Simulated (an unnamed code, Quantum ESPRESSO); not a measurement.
## K2Se: band edges in two programs

How far can the band-edge numbers of K2Se be trusted? Compute them twice, with different programs.

Main program and level: Quantum ESPRESSO 7.5 and the unnamed code; DFT LDA, scalar-relativistic, plane waves, GBRV ultrasoft pseudopotentials, in the first sound run; inputs show where later runs differ.

### Step 1. Starting point

Symmetry: Fm-3m, No. 225, cubic system. The conventional cell has a = 7.407 Å, b = 7.407 Å, c = 7.407 Å, α = 90.00°, β = 90.00°, γ = 90.00°. Nearest to K lie 4 Se at 3.21 Å. Nearest to Se lie 8 K at 3.21 Å. Farther neighbours and most contacts between anions are not listed.

### Step 2. Ground state, Quantum ESPRESSO

The self-consistent density of the unstrained cell, on which its band runs build.

Input file scf.in:

```
 &control
    calculation='scf',
    prefix='x',
    outdir='./tmp',
    pseudo_dir='./pseudo',
    tprnfor=.true.,
    tstress=.true.,
 /
 &system
    ibrav=0,
    nat=3,
    ntyp=2,
    ecutwfc=40.0,
    ecutrho=240.0,
    occupations='fixed',
    nbnd=14,
 /
 &electrons
    conv_thr=1.0d-12,
    mixing_beta=0.7,
    electron_maxstep=100,
 /
ATOMIC_SPECIES
 K      39.0983  K.upf
 Se     78.9710  Se.upf
CELL_PARAMETERS angstrom
     0.000000000    3.703401391    3.703401391
     3.703401391    0.000000000    3.703401391
     3.703401391    3.703401391    0.000000000
ATOMIC_POSITIONS crystal
 K      0.250000000   0.250000000   0.250000000
 K      0.750000000   0.750000000   0.750000000
 Se     0.000000000   0.000000000   0.000000000
K_POINTS automatic
 6 6 6 0 0 0
```

Started as:

```sh
OMP_NUM_THREADS=1 mpirun -n 4 pw.x -nk 4 -in scf.in > scf.out
```

The log of the run:

```text
Program PWSCF v.7.5

     This program is part of the open-source Quantum ESPRESSO suite
     for quantum simulation of materials; please cite
         "P. Giannozzi et al., J. Phys.:Condens. Matter 21 395502 (2009);
         "P. Giannozzi et al., J. Phys.:Condens. Matter 29 465901 (2017);
         "P. Giannozzi et al., J. Chem. Phys. 152 154105 (2020);
     in publications or presentations arising from this work. More details at

     Message from routine setup:
     using ibrav=0 with symmetry is DISCOURAGED, use correct ibrav instead

     G-vector sticks info
     --------------------
     sticks:   dense  smooth     PW     G-vecs:    dense   smooth      PW
     Sum        1627    1069    313                43143    23409    3767

     Using Slab Decomposition

     bravais-lattice index     =            0
     lattice parameter (alat)  =       9.8973  a.u.
     unit-cell volume          =     685.5339 (a.u.)^3
     number of atoms/cell      =            3
     number of atomic types    =            2
     number of electrons       =        24.00
     number of Kohn-Sham states=           14
     kinetic-energy cutoff     =      40.0000  Ry
     charge density cutoff     =     240.0000  Ry
     scf convergence threshold =      1.0E-12
     mixing beta               =       0.7000
     number of iterations used =            8  plain     mixing
     Exchange-correlation= SLA  PZ   NOGX NOGC
                           (   1   1   0   0   0   0   0)

     celldm(1)=   9.897253  celldm(2)=   0.000000  celldm(3)=   0.000000
     celldm(4)=   0.000000  celldm(5)=   0.000000  celldm(6)=   0.000000

     crystal axes: (cart. coord. in units of alat)
               a(1) = (   0.000000   0.707107   0.707107 )
               a(2) = (   0.707107   0.000000   0.707107 )
               a(3) = (   0.707107   0.707107   0.000000 )

     reciprocal axes: (cart. coord. in units 2 pi/alat)
               b(1) = ( -0.707107  0.707107  0.707107 )
               b(2) = (  0.707107 -0.707107  0.707107 )
               b(3) = (  0.707107  0.707107 -0.707107 )

     PseudoPot. # 1 for K  read from file:
     ./pseudo/K.upf
     Pseudo is Ultrasoft + core correction, Zval =  9.0
     Using radial grid of  841 points,  6 beta functions with:
                l(1) =   0
                l(2) =   0
                l(3) =   1
                l(4) =   1
                l(5) =   2
                l(6) =   2
     Q(r) pseudized with  6 coefficients,  rinner =    1.500   1.500   1.500
                                                       1.500   1.500

     PseudoPot. # 2 for Se read from file:
     ./pseudo/Se.upf
     Pseudo is Ultrasoft + core correction, Zval =  6.0
     Using radial grid of  877 points,  6 beta functions with:
                l(1) =   0
                l(2) =   0
                l(3) =   1
                l(4) =   1
                l(5) =   2
                l(6) =   2
     Q(r) pseudized with  8 coefficients,  rinner =    1.300   1.300   1.300
                                                       1.300   1.300

     atomic species   valence    mass     pseudopotential
     K                 9.00    39.09830     K ( 1.00)
     Se                6.00    78.97100     Se( 1.00)

     48 Sym. Ops., with inversion, found

   Cartesian axes

     site n.     atom                  positions (alat units)
         1        K      tau(   1) = (   0.3535534   0.3535534   0.3535534  )
         2        K      tau(   2) = (   1.0606602   1.0606602   1.0606602  )
         3        Se     tau(   3) = (   0.0000000   0.0000000   0.0000000  )

     number of k points=    16
                       cart. coord. in units 2pi/alat
        k(    1) = (   0.0000000   0.0000000   0.0000000), wk =   0.0092593
        k(    2) = (   0.1178511   0.1178511  -0.1178511), wk =   0.0740741
        k(    3) = (   0.2357023   0.2357023  -0.2357023), wk =   0.0740741
        k(    4) = (  -0.3535534  -0.3535534   0.3535534), wk =   0.0370370
        k(    5) = (   0.2357023   0.0000000  -0.0000000), wk =   0.0555556
        k(    6) = (   0.3535534   0.1178511  -0.1178511), wk =   0.2222222
        k(    7) = (  -0.2357023  -0.4714045   0.4714045), wk =   0.2222222
        k(    8) = (  -0.1178511  -0.3535534   0.3535534), wk =   0.2222222
        k(    9) = (   0.0000000  -0.2357023   0.2357023), wk =   0.1111111
        k(   10) = (   0.4714045   0.0000000  -0.0000000), wk =   0.0555556
        k(   11) = (  -0.1178511  -0.5892557   0.5892557), wk =   0.2222222
        k(   12) = (  -0.0000000  -0.4714045   0.4714045), wk =   0.1111111
        k(   13) = (  -0.7071068   0.0000000   0.0000000), wk =   0.0277778
        k(   14) = (  -0.2357023  -0.4714045   0.7071068), wk =   0.2222222
        k(   15) = (  -0.1178511  -0.3535534   0.5892557), wk =   0.2222222
        k(   16) = (  -0.7071068   0.2357023   0.0000000), wk =   0.1111111

     Dense  grid:    43143 G-vectors     FFT dimensions: (  50,  50,  50)

     Smooth grid:    23409 G-vectors     FFT dimensions: (  40,  40,  40)

     Initial potential from superposition of free atoms

     starting charge      22.9944, renormalised to      24.0000
     Starting wfcs are   20 randomized atomic wfcs

     per-process dynamical memory:    59.3 Mb

     Self-consistent Calculation

     iteration #  1     ecut=    40.00 Ry     beta= 0.70
     Davidson diagonalization with overlap
     ethr =  1.00E-02,  avg # of iterations =  4.1

     total energy              =    -157.11004544 Ry
     estimated scf accuracy    <       0.48094459 Ry

     iteration #  2     ecut=    40.00 Ry     beta= 0.70
     Davidson diagonalization with overlap
     ethr =  2.00E-03,  avg # of iterations =  4.3

     total energy              =    -157.30737978 Ry
     estimated scf accuracy    <       0.24816871 Ry

     iteration #  3     ecut=    40.00 Ry     beta= 0.70
     Davidson diagonalization with overlap
     ethr =  1.03E-03,  avg # of iterations =  2.4

     total energy              =    -157.34880352 Ry
     estimated scf accuracy    <       0.00870586 Ry

     iteration #  4     ecut=    40.00 Ry     beta= 0.70
     Davidson diagonalization with overlap
     c_bands:  1 eigenvalues not converged
     c_bands:  1 eigenvalues not converged
     ethr =  3.63E-05,  avg # of iterations = 14.8

     total energy              =    -157.36062059 Ry
     estimated scf accuracy    <       0.00342008 Ry

     iteration #  5     ecut=    40.00 Ry     beta= 0.70
     Davidson diagonalization with overlap
     ethr =  1.43E-05,  avg # of iterations =  4.6

     total energy              =    -157.36204548 Ry
     estimated scf accuracy    <       0.00127522 Ry

     iteration #  6     ecut=    40.00 Ry     beta= 0.70
     Davidson diagonalization with overlap
     ethr =  5.31E-06,  avg # of iterations =  2.4

     total energy              =    -157.36207477 Ry
     estimated scf accuracy    <       0.00021093 Ry

     iteration #  7     ecut=    40.00 Ry     beta= 0.70
     Davidson diagonalization with overlap
     ethr =  8.79E-07,  avg # of iterations =  5.2

     total energy              =    -157.36222806 Ry
     estimated scf accuracy    <       0.00010587 Ry

     iteration #  8     ecut=    40.00 Ry     beta= 0.70
     Davidson diagonalization with overlap
     ethr =  4.41E-07,  avg # of iterations =  2.3

     total energy              =    -157.36224210 Ry
     estimated scf accuracy    <       0.00000972 Ry

     iteration #  9     ecut=    40.00 Ry     beta= 0.70
     Davidson diagonalization with overlap
     ethr =  4.05E-08,  avg # of iterations =  9.9

     total energy              =    -157.36225679 Ry
     estimated scf accuracy    <       0.00000046 Ry

     iteration # 10     ecut=    40.00 Ry     beta= 0.70
     Davidson diagonalization with overlap
     ethr =  1.91E-09,  avg # of iterations = 12.8

     total energy              =    -157.36225876 Ry
     estimated scf accuracy    <       0.00000077 Ry

     iteration # 11     ecut=    40.00 Ry     beta= 0.70
     Davidson diagonalization with overlap
     ethr =  1.91E-09,  avg # of iterations =  2.0

     total energy              =    -157.36225793 Ry
     estimated scf accuracy    <       0.00000121 Ry

     iteration # 12     ecut=    40.00 Ry     beta= 0.70
     Davidson diagonalization with overlap
     ethr =  1.91E-09,  avg # of iterations =  5.0

     total energy              =    -157.36225848 Ry
     estimated scf accuracy    <       0.00000085 Ry

     iteration # 13     ecut=    40.00 Ry     beta= 0.70
     Davidson diagonalization with overlap
     ethr =  1.91E-09,  avg # of iterations =  2.0

     total energy              =    -157.36225833 Ry
     estimated scf accuracy    <       0.00000035 Ry

     iteration # 14     ecut=    40.00 Ry     beta= 0.70
     Davidson diagonalization with overlap
     ethr =  1.47E-09,  avg # of iterations =  4.1

     total energy              =    -157.36225843 Ry
     estimated scf accuracy    <          1.7E-09 Ry

     iteration # 15     ecut=    40.00 Ry     beta= 0.70
     Davidson diagonalization with overlap
     c_bands:  2 eigenvalues not converged
     c_bands:  2 eigenvalues not converged
     c_bands:  1 eigenvalues not converged
     ethr =  7.04E-12,  avg # of iterations = 22.4

     total energy              =    -157.36225845 Ry
     estimated scf accuracy    <          1.6E-09 Ry

     iteration # 16     ecut=    40.00 Ry     beta= 0.70
     Davidson diagonalization with overlap
     ethr =  6.74E-12,  avg # of iterations =  5.3

     total energy              =    -157.36225845 Ry
     estimated scf accuracy    <          4.3E-09 Ry

     iteration # 17     ecut=    40.00 Ry     beta= 0.70
     Davidson diagonalization with overlap
     ethr =  6.74E-12,  avg # of iterations =  1.0

     total energy              =    -157.36225845 Ry
     estimated scf accuracy    <          3.7E-09 Ry

     iteration # 18     ecut=    40.00 Ry     beta= 0.70
     Davidson diagonalization with overlap
     ethr =  6.74E-12,  avg # of iterations =  4.1

     total energy              =    -157.36225845 Ry
     estimated scf accuracy    <          1.1E-12 Ry

     iteration # 19     ecut=    40.00 Ry     beta= 0.70
     Davidson diagonalization with overlap
     c_bands:  1 eigenvalues not converged
     ethr =  1.00E-13,  avg # of iterations = 17.9

     End of self-consistent calculation

          k = 0.0000 0.0000 0.0000 (  2891 PWs)   bands (ev):

   -26.0806 -25.9902  -9.8866  -9.8866  -9.8866  -9.6293  -9.6293  -9.6293
    -7.4448   2.4954   2.4954   2.4954   4.8546   7.8964

          k = 0.1179 0.1179-0.1179 (  2911 PWs)   bands (ev):

   -26.0742 -25.9960  -9.8833  -9.8720  -9.8720  -9.6917  -9.6494  -9.6494
    -7.3675   2.2662   2.5360   2.5360   5.4859   7.9361

          k = 0.2357 0.2357-0.2357 (  2929 PWs)   bands (ev):

   -26.0571 -26.0119  -9.9022  -9.8300  -9.8300  -9.7768  -9.7016  -9.7016
    -7.2283   2.0270   2.6183   2.6183   6.5758   8.0974

          k =-0.3536-0.3536 0.3536 (  2914 PWs)   bands (ev):

   -26.0342 -26.0341  -9.9336  -9.7911  -9.7754  -9.7754  -9.7609  -9.7609
    -7.1649   1.9667   2.6599   2.6599   7.4132   7.4420

          k = 0.2357 0.0000-0.0000 (  2910 PWs)   bands (ev):

   -26.0726 -25.9974  -9.9050  -9.9050  -9.8060  -9.7812  -9.6190  -9.6190
    -7.3453   2.1850   2.5607   2.5607   5.6776   7.6613

          k = 0.3536 0.1179-0.1179 (  2933 PWs)   bands (ev):

   -26.0605 -26.0084  -9.9463  -9.9027  -9.8786  -9.7312  -9.6424  -9.6306
    -7.2341   2.0224   2.5868   2.6330   6.4632   7.5883

          k =-0.2357-0.4714 0.4714 (  2937 PWs)   bands (ev):

   -26.0415 -26.0265 -10.0198  -9.8801  -9.8626  -9.7026  -9.6767  -9.6616
    -7.1519   2.0342   2.5361   2.6810   6.7684   7.8099

          k =-0.1179-0.3536 0.3536 (  2922 PWs)   bands (ev):

   -26.0472 -26.0211 -10.0080  -9.8598  -9.7929  -9.7670  -9.7432  -9.6164
    -7.1708   2.0678   2.5161   2.6561   6.8090   7.7728

          k = 0.0000-0.2357 0.2357 (  2918 PWs)   bands (ev):

   -26.0648 -26.0046  -9.9411  -9.8307  -9.8139  -9.7901  -9.7135  -9.6089
    -7.2749   2.1155   2.5538   2.5834   6.2201   7.8875

          k = 0.4714 0.0000-0.0000 (  2918 PWs)   bands (ev):

   -26.0566 -26.0115 -10.0488  -9.9409  -9.9409  -9.6396  -9.5982  -9.5982
    -7.1801   1.8799   2.6856   2.6856   6.2920   7.9903

          k =-0.1179-0.5893 0.5893 (  2927 PWs)   bands (ev):

   -26.0467 -26.0207 -10.1266  -9.9410  -9.9329  -9.6184  -9.6115  -9.5819
    -7.1243   1.9261   2.6102   2.7234   6.1451   7.9276

          k =-0.0000-0.4714 0.4714 (  2936 PWs)   bands (ev):

   -26.0338 -26.0337 -10.1105  -9.9154  -9.8787  -9.6818  -9.6641  -9.5717
    -7.1207   2.1924   2.3306   2.7086   6.3598   7.9847

          k =-0.7071 0.0000 0.0000 (  2954 PWs)   bands (ev):

   -26.0486 -26.0186 -10.1695  -9.9597  -9.9597  -9.5880  -9.5880  -9.5546
    -7.1096   1.8089   2.7446   2.7446   5.9177   7.6571

          k =-0.2357-0.4714 0.7071 (  2938 PWs)   bands (ev):

   -26.0490 -26.0190 -10.0557  -9.9411  -9.8543  -9.7022  -9.6506  -9.5894
    -7.1571   2.0308   2.5203   2.6809   6.4746   8.0372

          k =-0.1179-0.3536 0.5893 (  2944 PWs)   bands (ev):

   -26.0338 -26.0338 -10.1048  -9.9598  -9.7827  -9.7791  -9.6007  -9.5959
    -7.1207   2.1777   2.3465   2.7083   6.3592   8.1806

          k =-0.7071 0.2357 0.0000 (  2934 PWs)   bands (ev):

   -26.0411 -26.0261 -10.1506  -9.9806  -9.8693  -9.6843  -9.5798  -9.5622
    -7.1068   2.0283   2.4927   2.7287   6.0894   7.9699

     highest occupied, lowest unoccupied level (ev):     2.7446    4.8546

!    total energy              =    -157.36225845 Ry
     estimated scf accuracy    <          4.6E-13 Ry

     The total energy is the sum of the following terms:
     one-electron contribution =     -53.34740880 Ry
     hartree contribution      =      33.04160140 Ry
     xc contribution           =     -47.21055714 Ry
     ewald contribution        =     -89.84589390 Ry

     convergence has been achieved in  19 iterations

     Forces acting on atoms (cartesian axes, Ry/au):

     atom    1 type  1   force =     0.00000000    0.00000000    0.00000000
     atom    2 type  1   force =    -0.00000000   -0.00000000    0.00000000
     atom    3 type  2   force =    -0.00000000   -0.00000000    0.00000000

     Total force =     0.000000     Total SCF correction =     0.000000

     Computing stress (Cartesian axis) and pressure

          total   stress  (Ry/bohr**3)                   (kbar)     P=       -4.02
  -0.00002733   0.00000000   0.00000000           -4.02        0.00        0.00
   0.00000000  -0.00002733   0.00000000            0.00       -4.02        0.00
   0.00000000   0.00000000  -0.00002733            0.00        0.00       -4.02

     Writing all to output data dir ./tmp/x.save/ :
     XML data file, charge density, pseudopotentials, collected wavefunctions

   JOB DONE.
```

Elapsed: 13 s, on 4 MPI ranks of Arm Neoverse V2, shared host; peak memory 0.1 GiB; 51 s of CPU time.

Numbers from this step:

```
free energy                  : -2141.0226 eV
energy per atom              : -713.6742 eV
volume per atom              : 33.86 Å³
pressure                     : -0.4020 GPa
gap on the ground-state mesh : 2.110 eV
```

At this level the gap is 2.11 eV on the k-mesh of the self-consistent run, which can miss the band edges.

(Part 1 of 4 ends here.)

[Launcher and loader lines and one remark on files are left out of these logs.]

[Logs are printed without paths, hosts, clocks, repeated set-up lines and the standing remarks that a program may print on its own settings, such as how far it seeks lower states.]

[Hosts, paths, dates, database ids (printed as entryN), source tags and the programs' standing remarks are cut or masked in the printed files.]
